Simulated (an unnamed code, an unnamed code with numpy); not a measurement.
# C (Diamond) under uniaxial strain along [110], part 3 of 3

How do the gap, the valleys and the masses of C (Diamond) change under stress along [110]? The cell was relaxed beforehand at this level; its volume lies 0.5 % under that of the starting entry.

unnamed code; DFT r2SCAN, scalar-relativistic, plane waves, PAW; PAW set soft_1.

So far, gap (eV): step 4 (band edges, strain +0 %) 4.36; step 10 (strain -0.01) 4.28; step 12 (strain 0.01) 4.17; step 14 (strain -0.015) 4.24; step 16 (strain 0.015) 4.07.

## Step 18: Band edges, strain -2 %

Input file input.yaml:

```yaml
crystal:
  lattice:
    - [-0.0180206231, 1.7625622153, 1.7840166814]
    - [1.7625622153, -0.0180206231, 1.7840166814]
    - [1.7445415922, 1.7445415922, 0.0]
  atoms:
    - { symbol: C, position: [0.4997890892, 0.4997890892, 0.5002109108] }
    - { symbol: C, position: [0.7502109108, 0.7502109108, 0.7497890892] }
kpoints:
  mp_grid: { grid: [8, 8, 8] }
hamiltonian:
  xc: r2scan
  pseudopotentials: { kind: paw, paw: { folder: soft_1 } }
scf:
  occupations: { method: gaussian, width: 0.01 }
  n_extra_bands: 8
output:
  eigenvalues: true
  eigenstates:
    kpoints:
      - [0.00218225, 0.362734079, 0.364916329]
      - [0.002159305, 0.364978243, 0.367137548]
      - [0.004426413, 0.362711135, 0.367137548]
      - [0.00445373, 0.36500556, 0.364916329]
      - [0.003752889, 0.364304719, 0.368057607]
      - [0.000579162, 0.364337167, 0.364916329]
      - [0.003772205, 0.365927122, 0.366486968]
      - [0.000559846, 0.362714764, 0.366486968]
      [... 151 more points cut here ...]
checkpoint:
  read: start.run
  write: ck
  compress: false
  write_wavefunctions: false
  write_every: 100000
```

The run is started by

```
> dft run input.yaml --threads 4 --pin off --max-ram 9216MiB --backend cpu --events-out ev --progress --plain --runs-dir out
```

Numbers of over 12 decimals in the logs are rounded to 6 here.

The log of the run:

```text
[...]
Crystal: 2 atoms, lattice volume = 11.083 Å³
Basis set: ecut = 500 eV, 283 PW (Γ), exchange–correlation on 80×80×72 points (64 copies of the dense FFT grid, shifted against one another)
Bands: 12, of which v1, the nominal top of the filled ones, is band 4 counted from 1 (3 counted from 0)
Symmetry: 8 space group operations
[...]
k-points: 95 of 512
[...]
Fermi energy:    15.949643 eV
[...]
--- Band table (eV; the first three rows and the last of 95) ---
  k-point 0: bands = [-9.2601, 13.6045, 13.7775, 13.8479, 19.3319, 19.7739, 19.9432, 28.0566, ... 4 higher]
  k-point 1: bands = [-8.7949, 11.2247, 12.9393, 13.0435, 20.3243, 20.7724, 21.1229, 28.5040, ... 4 higher]
  k-point 2: bands = [-7.4130, 6.7572, 11.6890, 11.8561, 21.8593, 22.1940, 22.2980, 29.5749, ... 4 higher]
  k-point 94: bands = [-0.2509, -0.0188, 6.8482, 7.3056, 18.5866, 19.4651, 31.9207, 32.0012, ... 4 higher]
[key lines of the parts left out:]
SCF converged after 2 iterations
Free energy (F): -503.088619 eV
```

The job ended after 1.1 s (4 threads of Intel Xeon at 2.70GHz, shared host; peak memory 0.29 GiB; 3.3 s of CPU time).

Principal masses from central differences at 0.008 and 0.03 1/Å; none where several bands meet, where no mass tensor could be fitted or where the gap at the point is too small for a parabola. Band extrema:

```tsv
band	point	k1	k2	k3	valleys in the zone	degeneracy	E - E_VBM (eV)	direct gap there (eV)	m1 (m_e)	m2 (m_e)	m3 (m_e)	DOS mass of one valley (m_e)	conductivity mass (m_e)	non-parabolicity (1/eV)
conduction	Γ-X	0.0022	0.3627	0.3649	4	1	4.199	10.41	0.274	0.276	1.56	0.49	0.379	-
conduction	Γ-X	0.3702	0.3702	0	2	1	4.453	10.36	0.232	0.343	1.79	0.522	0.386	-
valence	Γ	0	0	0	1	1	0	5.484	0.192	0.29	1.99	0.481	0.328	-
```

The gap is 4.199 eV, -161 meV against the first member of the series.

## Step 19: Cell, strain +2 %

input.yaml, the sections that differ from step 18:

```yaml
crystal:
  lattice:
    - [0.018080958, 1.7976664135, 1.7764320779]
    - [1.7976664135, 0.018080958, 1.7764320779]
    - [1.8157473714, 1.8157473714, 0.0]
  atoms:
    - { symbol: C, position: [0.5, 0.5, 0.5] }
    - { symbol: C, position: [0.75, 0.75, 0.75] }
scf:
  occupations: { method: gaussian, width: 0.02 }
output:
  forces: true
  stress: true
  eigenvalues: true
relax:
  adjacent_minimum: "off"
  f_tol: 0.001
  max_steps: 60
# kpoints, hamiltonian: as in step 18
# checkpoint: removed
```

The log of the run:

```text
[...]
Crystal: 2 atoms, lattice volume = 11.480 Å³
Basis set: ecut = 500 eV, 291 PW (Γ), exchange–correlation on 80×80×80 points (64 copies of the dense FFT grid, shifted against one another)
Bands: 8, of which v1, the nominal top of the filled ones, is band 4 counted from 1 (3 counted from 0)
Symmetry: 8 space group operations
[...]
k-points: 95 of 512
[...]
0.000000       0.000000       0.008865
  P = ⅓ Tr σ = -7.4126 GPa (-74.126 kbar)
--- Band table (eV; the first three rows and the last of 95) ---
[...]
--- Relaxed structure (4 steps of the walk, 4 accepted, 0 SCFs on fresh bases) ---
  F+E_penalty+E_count = -503.09011319 eV   max|allowed force component| = 2.607e-5 eV/Å
  atoms:
    - { symbol: C, position: [0.500102, 0.500102, 0.499898] }
    - { symbol: C, position: [0.749898, 0.749898, 0.750102] }
[key lines of the parts left out:]
SCF converged after 2 iterations
Free energy (F): -503.090113 eV
Fermi energy:    15.202736 eV
```

Run time: 3 s. Hardware: 4 threads; peak memory 0.34 GiB; 8.6 s of CPU time.

With a free strain of -0.03 % and -0.21 %, built into this cell, the stress on the free axes is gone.

## Step 20: Band edges, strain +2 %

Input file input.yaml:

```yaml
crystal:
  lattice:
    - [0.018080958, 1.7976664135, 1.7764320779]
    - [1.7976664135, 0.018080958, 1.7764320779]
    - [1.8157473714, 1.8157473714, -1.0e-10]
  atoms:
    - { symbol: C, position: [0.5001023759, 0.5001023759, 0.4998976241] }
    - { symbol: C, position: [0.7498976241, 0.7498976241, 0.7501023759] }
kpoints:
  mp_grid: { grid: [8, 8, 8] }
hamiltonian:
  xc: r2scan
  pseudopotentials: { kind: paw, paw: { folder: soft_1 } }
scf:
  occupations: { method: gaussian, width: 0.01 }
  n_extra_bands: 8
output:
  eigenvalues: true
  eigenstates:
    kpoints:
      - [-0.002228945, 0.359865478, 0.357636533]
      - [-0.002205923, 0.362154338, 0.359948415]
      - [5.9915e-05, 0.359888499, 0.359948415]
      - [3.2879e-05, 0.362127301, 0.357636533]
      - [-0.000594198, 0.361500225, 0.360906027]
      - [-0.003831134, 0.361467668, 0.357636533]
      - [-0.000613315, 0.363083297, 0.35927128]
      - [-0.003812017, 0.359884595, 0.35927128]
      [... 151 more points cut here ...]
checkpoint:
  read: start.run
  write: ck
  compress: false
  write_wavefunctions: false
  write_every: 100000
```

The log of the run:

```text
[...]
Crystal: 2 atoms, lattice volume = 11.480 Å³
Basis set: ecut = 500 eV, 291 PW (Γ), exchange–correlation on 80×80×80 points (64 copies of the dense FFT grid, shifted against one another)
Bands: 12, of which v1, the nominal top of the filled ones, is band 4 counted from 1 (3 counted from 0)
Symmetry: 8 space group operations
[...]
k-points: 95 of 512
[...]
Fermi energy:    15.202762 eV
[...]
--- Band table (eV; the first three rows and the last of 95) ---
  k-point 0: bands = [-9.4131, 13.0399, 13.0492, 13.2184, 18.7047, 18.8197, 19.3024, 26.5759, ... 4 higher]
  k-point 1: bands = [-8.9722, 10.4643, 12.3896, 12.5114, 19.6622, 20.1491, 20.2481, 27.0274, ... 4 higher]
  k-point 2: bands = [-7.6651, 6.0666, 11.2518, 11.4289, 21.0916, 21.4766, 21.6228, 28.2375, ... 4 higher]
  k-point 94: bands = [-0.3863, -0.1404, 6.2056, 6.6170, 17.5066, 18.3173, 30.8147, 30.8821, ... 4 higher]
[key lines of the parts left out:]
SCF converged after 2 iterations
Free energy (F): -503.090113 eV
```

It took 1.4 s on 4 threads; peak memory 0.3 GiB; 3.9 s of CPU time.

Principal masses from central differences at 0.008 and 0.03 1/Å; none where several bands meet, where no mass tensor could be fitted or where the gap at the point is too small for a parabola. Band extrema:

```tsv
band	point	k1	k2	k3	valleys in the zone	degeneracy	E - E_VBM (eV)	direct gap there (eV)	m1 (m_e)	m2 (m_e)	m3 (m_e)	DOS mass of one valley (m_e)	conductivity mass (m_e)	non-parabolicity (1/eV)
conduction	Γ-X	-0.0022	0.3599	0.3576	4	1	4.304	10.19	0.275	0.276	1.58	0.493	0.38	-
conduction	Γ-X	0.3715	0.3715	0	2	1	3.968	9.954	0.237	0.334	1.65	0.507	0.384	-
valence	Γ	0	0	0	1	1	0	5.486	0.247	0.299	0.472	0.327	0.315	-
```

The gap is 3.968 eV, -391 meV against the first member of the series.

## Step 21: The series

This step: DFT r2SCAN, scalar-relativistic, plane waves, PAW; PAW set soft_1 (unnamed code with numpy post-processing).

Strain along 110 imposed, the two axes across it free; first free axis [1-10], second 001. Series, by row:

```tsv
imposed strain	strain of the first free axis	strain of the second free axis	pressure (GPa)	volume (Å³/atom)	gap (eV)	VBM	CBM	electron conductivity mass (m_e)	hole conductivity mass (m_e)	next valence level below the top (eV)	next conduction valley above the bottom (eV)
-0.02	2.50e-4	0.00218	8.44	5.542	4.199	Γ	Γ-X (0,0.36,0.36)	0.379	0.328	0.0704	0.254
-0.015	2.10e-4	0.00162	6.22	5.567	4.243	Γ	Γ-X (0,0.36,0.36)	0.38	0.327	0.0467	0.2
-0.01	1.40e-4	0.00108	4.09	5.591	4.284	Γ	Γ-X (0,0.36,0.36)	0.379	-	0.0272	0.1393
-0.005	7.00e-5	5.40e-4	2.01	5.616	4.323	Γ	Γ-X (0,0.36,0.36)	0.379	-	0.0116	0.0724
0	0	0	0	5.641	4.36	Γ	Γ-X (0,0.36,0.36)	0.379	0.433	-	-
0.005	-7.00e-5	-5.40e-4	-1.94	5.666	4.266	Γ	Γ-X (0.36,0.36,0)	0.38	0.321	0.0428	0.0775
0.01	-1.40e-4	-0.00105	-3.83	5.691	4.17	Γ	Γ-X (0.36,0.36,0)	0.38	0.319	0.0851	0.1591
0.015	-2.10e-4	-0.00157	-5.66	5.716	4.07	Γ	Γ-X (0.37,0.37,0)	0.381	0.317	-	0.2453
0.02	-3.10e-4	-0.00209	-7.41	5.74	3.968	Γ	Γ-X (0.37,0.37,0)	0.384	0.315	-	0.3355
```

## Step 22: Outcome

```yaml
strain_minus_2: gap 4.199 eV, electron conductivity mass 0.379 mₑ
strain_minus_1p5: gap 4.243 eV, electron conductivity mass 0.38 mₑ
strain_minus_1: gap 4.284 eV, electron conductivity mass 0.379 mₑ
strain_minus_0p5: gap 4.323 eV, electron conductivity mass 0.379 mₑ
strain_plus_0: gap 4.360 eV, electron conductivity mass 0.379 mₑ
strain_plus_0p5: gap 4.266 eV, electron conductivity mass 0.38 mₑ
strain_plus_1: gap 4.170 eV, electron conductivity mass 0.38 mₑ
strain_plus_1p5: gap 4.070 eV, electron conductivity mass 0.381 mₑ
strain_plus_2: gap 3.968 eV, electron conductivity mass 0.384 mₑ
```

In words: Under compression the gap changes by -81 meV for each per cent of compression (line through 5 points, worst residual 3 meV). Under tension the gap changes by -196 meV for each per cent of tension (line through 5 points, worst residual 3 meV). At small strain [1-10] responds with -0.01 times the imposed strain, and [001] with -0.11 times. The strain splits the valence top: the next level lies 27 meV below it at -1 % and 85 meV below it at +1 %. Without spin–orbit coupling, spacings that are not well above its splitting, and the hole masses, are not those of the real crystal. The structure type is kept, and no dislocations or phase changes relieve the strain. Valleys keep the names that they have in the unstrained crystal. The electron mass in the table averages three directions; which valleys are lowest decides the masses in and across the plane. Masses in the series are curvatures where the edge is a single band and thermal averages where it is degenerate or crowded, so they are not all alike in kind. Semilocal functionals usually give gaps that are too small, and light masses that are too light along with them. The PAW files were made for PBE, whichever functional acts on the valence electrons.

[Launcher and loader lines and one remark on files are left out of these logs.]

[Logs are printed without paths, hosts, clocks, repeated set-up lines and the standing remarks that a program may print on its own settings, such as how far it seeks lower states.]

[Hosts, paths, dates, database ids (printed as entryN), source tags and the programs' standing remarks are cut or masked in the printed files.]
